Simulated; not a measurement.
**How GaSe absorbs and reflects light**

Wanted: where GaSe starts to absorb, how strongly, and its refractive index. The cell comes from an older database entry, whose edges can differ from later determinations, mostly by under a per cent.

Method: DFT, PBE, plane-wave PAW, default files, scalar-relativistic, independent-particle optical response without local fields.

The database entry behind the starting cell differs from later determinations by our own check (a about 0.4 % short), so it need not match the best structure at ambient conditions.

### 1. Set-up

It takes space group P6_3/mmc (No. 194, hexagonal). The conventional cell has a = 3.742 Å, b = 3.742 Å, c = 15.919 Å, α = 90.00°, β = 90.00°, γ = 120.00°. Nearest to Se lie 3 Ga at 2.48 Å. Nearest to Ga lie 1 Ga at 2.32 Å and 3 Se at 2.48 Å. Farther neighbours and most contacts between anions are not listed.

### 2. Ground state and bands

First the ground state: is it a metal or has it a gap?

This step: DFT, PBE, plane-wave PAW, default files, scalar-relativistic, ground state.

input.yaml reads:

```yaml
crystal:
  lattice:
    - [3.742, 0.0, 0.0]
    - [-1.871, 3.240667061, 0.0]
    - [0.0, 0.0, 15.919]
  atoms:
    - { symbol: Se, position: [0.6666666667, 0.3333333333, 0.4] }
    - { symbol: Se, position: [0.3333333333, 0.6666666667, 0.9] }
    - { symbol: Se, position: [0.6666666667, 0.3333333333, 0.1] }
    - { symbol: Se, position: [0.3333333333, 0.6666666667, 0.6] }
    - { symbol: Ga, position: [0.6666666667, 0.3333333333, 0.823] }
    - { symbol: Ga, position: [0.3333333333, 0.6666666667, 0.323] }
    - { symbol: Ga, position: [0.6666666667, 0.3333333333, 0.677] }
    - { symbol: Ga, position: [0.3333333333, 0.6666666667, 0.177] }
kpoints:
  mp_grid: { grid: [7, 7, 2] }
  band_path:
    path:
      - [[0.0, 0.0, 0.0], [0.5, 0.0, 0.0], [0.33333333, 0.33333333, 0.0], [0.0, 0.0, 0.0], [0.0, 0.0, 0.5], [0.5, 0.0, 0.5], [0.33333333, 0.33333333, 0.5], [0.0, 0.0, 0.5]]
      - [[0.5, 0.0, 0.5], [0.5, 0.0, 0.0]]
      - [[0.33333333, 0.33333333, 0.0], [0.33333333, 0.33333333, 0.5]]
    npoints: 6
scf:
  occupations: { method: fermi_dirac, width: 0.05 }
  n_extra_bands: 12
hamiltonian:
  xc: pbe
  pseudopotentials: { kind: paw }
output:
  forces: true
  stress: true
  populations: true
  write_bands: true
  write_density: true
  write_potential: true
  elf: true
  volumetric_format: npy
```

The run is started by

```console
$ dft run input.yaml --threads 4 --pin off --max-ram 8192MiB --backend cpu --events-out ev --progress --plain --runs-dir out
```

Numbers of over 12 decimals in the logs are rounded to 6 here.

Output:

```text
scf.n_extra_bands = 12 over 58 filled bands (N_el = 116.0): the run solves 70 bands
Engine: dft, x86_64-unknown-linux-gnu
Pseudopotentials: kind: paw
Pseudopotential: Se, paw, valence charge 16, recommended cutoff 420 eV (normal), Se.paw
Pseudopotential: Ga, paw, valence charge 13, recommended cutoff 420 eV (normal), Ga.paw
Functional definition: PBE
  parameter kappa = 0.804
  parameter beta = 0.066725
  exchange = pbe_x(kappa = kappa, mu = beta*pi^2/3)
  correlation = pbe_c(beta = beta)
Crystal: 8 atoms, lattice volume = 193.043 Å³
Basis set: ecut = 420 eV, 3797 PW (Γ), exchange–correlation on 54×54×216 points (8 copies of the dense FFT grid, shifted against one another)
Bands: 70, of which v1, the nominal top of the filled ones, is band 58 counted from 1 (57 counted from 0)
Symmetry: 24 space group operations
Space group: P63/mmc (ITA 194), of the structure as read, at distance tolerance 5.8e-5 Å
k-points: 16 of 98
Non-local potential: Se, projectors of the file, l = 0: 2, l = 1: 2, l = 2: 3, l = 3: 1
Non-local potential: Ga, projectors of the file, l = 0: 2, l = 1: 2, l = 2: 3, l = 3: 1
PAW form: soft (Blöchl's): semilocal exchange-correlation on the pseudo side does not see the compensation charge
PAW one-centre angular grid: Se, 590 points (default); XC on 64 Gauss nodes
PAW one-centre angular grid: Ga, 590 points (default); XC on 64 Gauss nodes
Initial density: superposition of atomic densities (neutral atoms: chi_scale 0, normalization atom), corrected by the library's trained network
Initial wavefunctions: pseudopotential atomic-orbital guess
Functional: x = pbe(κ = 0.804, μ = 0.219515), c = pbe(β = 0.066725)
SCF iter   1: F=—  HF=-37012.839812 eV  |F-HF|=—  |Δ(HF+E_count)|=         —  Δρ=1.43e-3  dr2=4.56e-3  ethr=1.77e-3  ⟨swp⟩=5.9  Hψ=4117  notcnv=0  defer=3
preconditioner: auto → Resta (q_TF=auto, 2.506 Å⁻¹)  ε∞=3.5  [insulator: Δε(μ)=1.216 eV  Ē_g=14.649 eV  σ=0.050 eV  W_gap=1.00  n_scr=66 (ndim 8)  ℏωp=23.3 eV  f_vac=0.088  D(μ)=0.00/eV (n_scr^D=0)  ε∞_Penn≈3.5]
SCF iter   2: F=—  HF=-37012.839573 eV  |F-HF|=—  |Δ(HF+E_count)|=   2.39e-4  Δρ=7.82e-4  dr2=9.34e-4  ethr=3.93e-6  ⟨swp⟩=2.2  Hψ=2010  notcnv=0  defer=16
SCF iter   3: F=—  HF=-37012.839781 eV  |F-HF|=—  |Δ(HF+E_count)|=   2.08e-4  Δρ=2.17e-4  dr2=1.65e-4  ethr=8.05e-7  ⟨swp⟩=2.0  Hψ=1978  notcnv=0  defer=16
SCF iter   4: F=—  HF=-37012.839759 eV  |F-HF|=—  |Δ(HF+E_count)|=   2.20e-5  Δρ=6.89e-5  dr2=8.84e-6  ethr=1.43e-7  ⟨swp⟩=2.0  Hψ=1978  notcnv=0  defer=16
SCF iter   5: F=—  HF=-37012.839792 eV  |F-HF|=—  |Δ(HF+E_count)|=   3.23e-5  Δρ=2.79e-5  dr2=1.24e-6  ethr=7.62e-9  ⟨swp⟩=2.0  Hψ=1978  notcnv=0  defer=16
SCF iter   6: F=—  HF=-37012.839792 eV  |F-HF|=—  |Δ(HF+E_count)|=   8.31e-8  Δρ=1.52e-5  dr2=4.90e-7  ethr=1.07e-9  ⟨swp⟩=2.0  Hψ=1978  notcnv=0  defer=16
SCF iter   7: F=-37012.839792 eV  HF=-37012.839792 eV  |F-HF|=5.04e-8  |Δ(HF+E_count)|=   6.49e-8  Δρ=4.19e-6  dr2=3.73e-8  ethr=8.62e-11  ⟨swp⟩=10.4  Hψ=8068  notcnv=0
SCF 1 converged in 7 iterations: F = -37012.839792 eV  dr2 = 3.73e-8
  greatest PAW one-centre occupation: 1.000 electrons in one spin orbital (limit 2), on the Se atom at site 2 (counted from 0), in its partial waves of l = 2
NSCF: frozen V_eff on 57 k-points
SCF converged after 7 iterations
Free energy (F): -37012.839792 eV
Harris-Foulkes:  -37012.839792 eV  (|F-HF|=5.04e-8)
Internal energy: -37012.839792 eV  (E = F + TS)
E sigma→0 (E₀):  -37012.839792 eV
Entropy (-TS):   -0.000000 eV (-0.000 meV/atom)
Fermi energy:    8.000531 eV
--- Per-component energies (eV) ---
  E_band       = -1842.436679
  E_kinetic    = 937.040243
  E_local      = -18705.678980  (includes V_loc(G=0)·N_el)
  E_nonlocal   = -685.421013
  E_hartree    = 9000.869130
  E_xc         = -693.821367
  E_vxc        = -625.242949  (∫ρ·V_xc dr)
  E_paw        = -15598.084380  (= ΣΔE_a)
  E_vpaw       = -764.871642  (= ΣTr[D̂ρ^β])
  E_aug_tail   = -0.002839  (compensation charges beyond the density's cutoff)
  E_ewald      = -11267.740585
  E_smearing   = -0.000000  (= −TS)
  E_closure    = 0.000000  (closes the sum)
  Σ components = -37012.839792   (vs F -37012.839792, Δ=0.00e0)
--- Forces (eV/Å), atoms counted from 1 ---
  atom   1  Se     0.00000000     0.00000000    -0.25575120
  atom   2  Se     0.00000000     0.00000000    -0.25575120
  atom   3  Se     0.00000000     0.00000000     0.25575120
  atom   4  Se     0.00000000     0.00000000     0.25575120
  atom   5  Ga    -0.00000000     0.00000000     1.24467100
  atom   6  Ga    -0.00000000     0.00000000     1.24467100
  atom   7  Ga    -0.00000000     0.00000000    -1.24467100
  atom   8  Ga    -0.00000000     0.00000000    -1.24467100
  max |Σ_I F_I| component: 1.62e-17 eV/Å
--- Stress (GPa, compression-positive) ---
        2.056918      -0.000000       0.000000
        0.000000       2.056918       0.000000
        0.000000       0.000000       4.861804
  P = ⅓ Tr σ = 2.9919 GPa (29.919 kbar)
--- Band table (eV; the first three rows and the last of 16) ---
  k-point 0: bands = [... 54 lower, 6.3652, 6.5062, 6.5062, 7.4108, 8.6250, 9.6450, 9.9209, 9.9977, ... 8 higher]
  k-point 1: bands = [... 54 lower, 6.4626, 6.4626, 6.5438, 6.5438, 9.2566, 9.2566, 9.9568, 9.9568, ... 8 higher]
  k-point 2: bands = [... 54 lower, 6.0644, 6.1785, 6.2399, 7.1909, 9.7547, 10.1748, 10.2371, 10.4540, ... 8 higher]
  k-point 15: bands = [... 54 lower, 5.0836, 5.0836, 5.4494, 5.4494, 9.2009, 9.2009, 10.0645, 10.0645, ... 8 higher]
--- Löwdin populations: 8 sites ---
  site symbol       q [e]
     0     Se     16.0261
     1     Se     16.0261
     2     Se     16.0261
     3     Se     16.0261
     4     Ga     12.9144
     5     Ga     12.9144
     6     Ga     12.9144
     7     Ga     12.9144
  spilling = 0.002050 (of n_electrons = 116.000000)
```

Run time: 8.2 s. Hardware: 4 threads of Intel Xeon Platinum 8252C at 3.80GHz (Skylake/Cascade Lake), shared host; peak memory 0.94 GiB; 23 s of CPU time.

The column dr2 measures how far the density is from self-consistency, as an energy; F and HF (Harris–Foulkes) agree once it is small.

Read-outs, printed or worked out from the files:

```
free energy                  : -37012.8398 eV
Fermi energy                 : 8.001 eV
gap by band count            : 1.214 eV
electrons                    : 116
symmetry operations          : 24
pressure                     : 2.992 GPa
volume                       : 193.0 Å³
gap on the path              : 1.214 eV
least direct gap on the path : 1.214 eV
```

There is a gap, 1.21 eV on the path, so no carriers' term is needed. The cell is left with a pressure of 3.0 GPa and forces up to 1.24 eV/Å, as it stands unrelaxed at this level.

The electronic bands at the labelled points (eV, zero at the Fermi level; v1 is the highest filled band, c1 the lowest empty one):

```csv
point,v4,v3,v2,v1,c1,c2,c3,c4
Γ,-1.64,-1.49,-1.49,-0.59,0.62,1.64,1.92,2.00
halfway,-2.35,-2.15,-1.81,-1.38,1.26,1.84,1.90,2.04
M,-2.89,-2.72,-2.67,-2.51,0.67,0.72,1.34,1.51
halfway,-3.12,-3.09,-2.58,-2.52,1.36,1.39,1.51,2.26
K,-2.90,-2.90,-2.75,-2.75,0.76,1.36,2.26,2.26
halfway,-2.77,-2.58,-1.76,-1.56,1.88,2.24,2.29,2.59
Γ,-1.64,-1.49,-1.49,-0.59,0.62,1.64,1.92,2.00
halfway,-1.58,-1.51,-1.51,-0.89,0.86,1.54,1.93,1.98
A,-1.54,-1.54,-1.46,-1.46,1.26,1.26,1.96,1.96
halfway,-2.22,-2.22,-1.50,-1.50,1.47,1.47,2.00,2.00
L,-2.79,-2.79,-2.75,-2.75,0.94,0.94,1.15,1.15
halfway,-2.95,-2.95,-2.62,-2.62,1.38,1.38,1.80,1.80
H,-3.29,-3.29,-2.49,-2.49,1.02,1.02,2.06,2.06
halfway,-2.85,-2.85,-1.59,-1.59,2.08,2.08,2.44,2.44
A,-1.54,-1.54,-1.46,-1.46,1.26,1.26,1.96,1.96
jump to L,-2.79,-2.79,-2.75,-2.75,0.94,0.94,1.15,1.15
halfway,-2.83,-2.81,-2.69,-2.58,0.72,0.88,1.21,1.41
M,-2.89,-2.72,-2.67,-2.51,0.67,0.72,1.34,1.51
jump to K,-2.90,-2.90,-2.75,-2.75,0.76,1.36,2.26,2.26
halfway,-3.12,-3.12,-2.58,-2.58,0.83,1.25,2.15,2.15
H,-3.29,-3.29,-2.49,-2.49,1.02,1.02,2.06,2.06
```

Electrostatic potential energy in the ac plane at fractional y = 0.333, with atoms of Se and Ga within 0.2 Å of it. With pseudopotentials it is smooth inside the atoms' cores, unlike the true potential.

Ten even steps from '_' (-15 eV) to '@' (12 eV), each cell a mean:
```
@@@@@@@@@@@@@@@@@@@@@@@@@@@@
%%%%##%%%%@@@@@@@@@@@@@@@@@@
%%##****##%%%%##**++++####%%
%%%%%%%%%%##==..________--**
%%@@@@@@%%##--__________::**
@@@@@@@@@@%%##**==--==++##%%
%%@@@@@@@@%%**==::..::--++##
%%%%@@@@%%##--__________..++
%%%%%%%%%%##++::..____::==##
%%##****##%%%%%%%%####%%%%%%
@@%%%%%%%%@@@@@@@@@@@@@@@@@@
@@@@@@@@@@@@@@@@@@@@@@@@@@@@
@@@@@@@@@@@@@@%%######%%%%@@
@@@@@@@@@@%%==::::----::--**
%%%%%%%%%%##::..==++++::..++
%%############==--::--==**##
%%########%%%%@@@@@@@@@@@@%%
%%%%%%%%%%@@@@@@@@@@@@@@@@@@
%%%%%%%%%%%%@@@@@@@@@@@@@@@@
####****##%%%%%%%%##%%%%%%%%
%%%%####%%##++::::::::::==##
%%@@@@@@%%##::..==++++::..++
@@@@@@@@@@%%**--::--::--++##
@@@@@@@@@@@@@@@@@@%%%%@@@@@@
```
Atoms in or near the plane, at fractional coordinates: Se at (0.67, 0.40), Se at (0.67, 0.10), Ga at (0.67, 0.82), Ga at (0.67, 0.68).

ELF in the ac plane at fractional y = 0.333, with atoms of Se and Ga within 0.2 Å of it. It is the smooth field of the valence electrons, not physical close to the nuclei.

Values, 24 rows by 14 columns, each cell a mean:
```
0.23 0.34 0.41 0.38 0.28 0.16 0.07 0.04 0.04 0.05 0.04 0.04 0.05 0.10
0.59 0.67 0.70 0.68 0.62 0.48 0.29 0.16 0.09 0.07 0.07 0.11 0.22 0.39
0.64 0.67 0.68 0.67 0.65 0.57 0.42 0.28 0.21 0.20 0.20 0.24 0.35 0.51
0.48 0.53 0.53 0.53 0.51 0.40 0.27 0.20 0.11 0.09 0.09 0.16 0.24 0.32
0.27 0.22 0.19 0.21 0.26 0.27 0.27 0.21 0.10 0.11 0.09 0.17 0.26 0.27
0.25 0.10 0.05 0.07 0.18 0.38 0.51 0.52 0.50 0.48 0.49 0.52 0.52 0.46
0.24 0.12 0.07 0.09 0.19 0.34 0.41 0.40 0.35 0.32 0.33 0.38 0.41 0.39
0.31 0.31 0.29 0.30 0.32 0.28 0.25 0.17 0.06 0.10 0.06 0.12 0.23 0.26
0.56 0.60 0.60 0.60 0.58 0.48 0.32 0.23 0.16 0.14 0.15 0.20 0.27 0.39
0.64 0.68 0.69 0.68 0.66 0.57 0.41 0.27 0.19 0.17 0.17 0.22 0.34 0.51
0.52 0.63 0.67 0.65 0.57 0.40 0.22 0.11 0.05 0.04 0.04 0.07 0.15 0.31
0.11 0.19 0.24 0.22 0.15 0.08 0.06 0.08 0.14 0.17 0.16 0.10 0.06 0.06
0.17 0.05 0.02 0.04 0.11 0.31 0.55 0.71 0.80 0.83 0.82 0.76 0.62 0.42
0.50 0.20 0.07 0.13 0.38 0.66 0.79 0.80 0.72 0.64 0.67 0.78 0.80 0.74
0.58 0.32 0.18 0.25 0.48 0.70 0.77 0.69 0.42 0.24 0.31 0.61 0.76 0.75
0.43 0.28 0.22 0.25 0.36 0.55 0.68 0.71 0.68 0.66 0.67 0.70 0.70 0.63
0.27 0.26 0.26 0.26 0.26 0.29 0.32 0.35 0.37 0.38 0.38 0.36 0.33 0.30
0.31 0.41 0.45 0.43 0.35 0.23 0.13 0.07 0.05 0.05 0.05 0.06 0.09 0.17
0.29 0.36 0.39 0.37 0.32 0.23 0.15 0.12 0.10 0.10 0.10 0.10 0.13 0.19
0.29 0.24 0.23 0.24 0.27 0.35 0.44 0.49 0.51 0.52 0.51 0.50 0.46 0.39
0.50 0.31 0.22 0.27 0.42 0.63 0.73 0.73 0.65 0.58 0.61 0.71 0.74 0.70
0.57 0.30 0.14 0.21 0.47 0.70 0.77 0.70 0.42 0.23 0.31 0.61 0.77 0.75
0.43 0.15 0.05 0.09 0.31 0.61 0.78 0.83 0.82 0.79 0.80 0.83 0.81 0.71
0.08 0.04 0.03 0.03 0.06 0.17 0.35 0.52 0.65 0.70 0.68 0.58 0.42 0.24
```
Atoms in or near the plane, at fractional coordinates: Se at (0.67, 0.40), Se at (0.67, 0.10), Ga at (0.67, 0.82), Ga at (0.67, 0.68).

(Part 1 of 2 ends here.)

[Logs are printed without paths, hosts, clocks, repeated set-up lines and the standing remarks that a program may print on its own settings, such as how far it seeks lower states.]

[Hosts, paths, dates, database ids (printed as entryN), source tags and the programs' standing remarks are cut or masked in the printed files.]
